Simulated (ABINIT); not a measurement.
Li3OCl (Pm-3m), treated twice.

```
Li Cl O
1.0
     3.90834    0.00000    0.00000
     0.00000    3.90834    0.00000
     0.00000    0.00000    3.90834
Li Cl O
3 1 1
Direct
  0.00000 0.50000 0.50000
  0.50000 0.00000 0.50000
  0.50000 0.50000 0.00000
  0.00000 0.00000 0.00000
  0.50000 0.50000 0.50000
```

The cell and positions are those that the Materials Project relaxed with its own functionals (PBE, PBE+U or r2SCAN), kept fixed.

The first (ABINIT, G0W0 on PBEsol, norm-conserving files, 4×4×4 mesh, 66 bands, screening to 106.1 eV, Godby-Needs plasmon pole) moved the gap on the mesh from 4.61 eV to 6.71 eV.

**Question.** What gap does the second give (ABINIT, evGW on PBEsol, norm-conserving files, 4×4×4 mesh, 66 bands, screening to 106.1 eV, Godby-Needs plasmon pole, carried to self-consistency)?

7.89 eV, that is +1.18 eV from the first. Updating W too weakens the screening and widens the gap further.

The 4×4×4 mesh is coarse for this cell, which bears on the long-range parts of exchange and screening.

In the updated screening the q = 0 part is built from Kohn-Sham bands under a rigid shift, the other q from the quasiparticle levels.

Wall times in the study that this comes from, which may hold more runs than are used here (ABINIT, PBEsol, Li3ClO, 5 atoms, cutoff 36 Ha), all on 8 MPI ranks of Arm Neoverse V1, shared host:

| run | k-mesh | bands | screening cutoff | frequencies | runs | wall time |
| --- | --- | --- | --- | --- | --- | --- |
| SCF | 6×6×6 | – | – | – | 1 | 10 s |
| states at fixed density | 4×4×4 | 72 | – | – | 1 | 16 s |
| screening | 4×4×4 | 66 | 3.9 Ha | plasmon pole | 1 | 12 s |
| G0W0 self-energy | 4×4×4 | 66 | 3.9 Ha | plasmon pole | 1 | 4.6 s |
| screening, one cycle | 4×4×4 | 66 | 3.9 Ha | plasmon pole | 8 | 4.9 to 10 s each |
| evGW self-energy, one cycle | 4×4×4 | 66 | 3.9 Ha | plasmon pole | 4 | 83 to 84 s each |

Each time is that of one step. Some steps read the files of earlier runs, which need not all be listed here.

[Paths, hosts, dates, memory and timing lines, banners, echoed tables and standing remarks are left out of the program output.]

[Logs are printed without paths, hosts, clocks, repeated set-up lines and the standing remarks that a program may print on its own settings, such as how far it seeks lower states.]

[Runs of the session that timed out or met a known fault of the program may be left out.]

[Hosts, paths, dates, database ids (printed as entryN), source tags and the programs' standing remarks are cut or masked in the printed files.]

[G0W0 gaps are taken among the corrected bands and points alone; a level outside them can change the order at an edge.]

[Where the unnamed code stands beside ABINIT at settings called matched, ABINIT's density can come from a denser mesh and the files from another edition; pairs whose starting gaps differed by over 0.03 eV were left out, so agreement reads better than it is.]
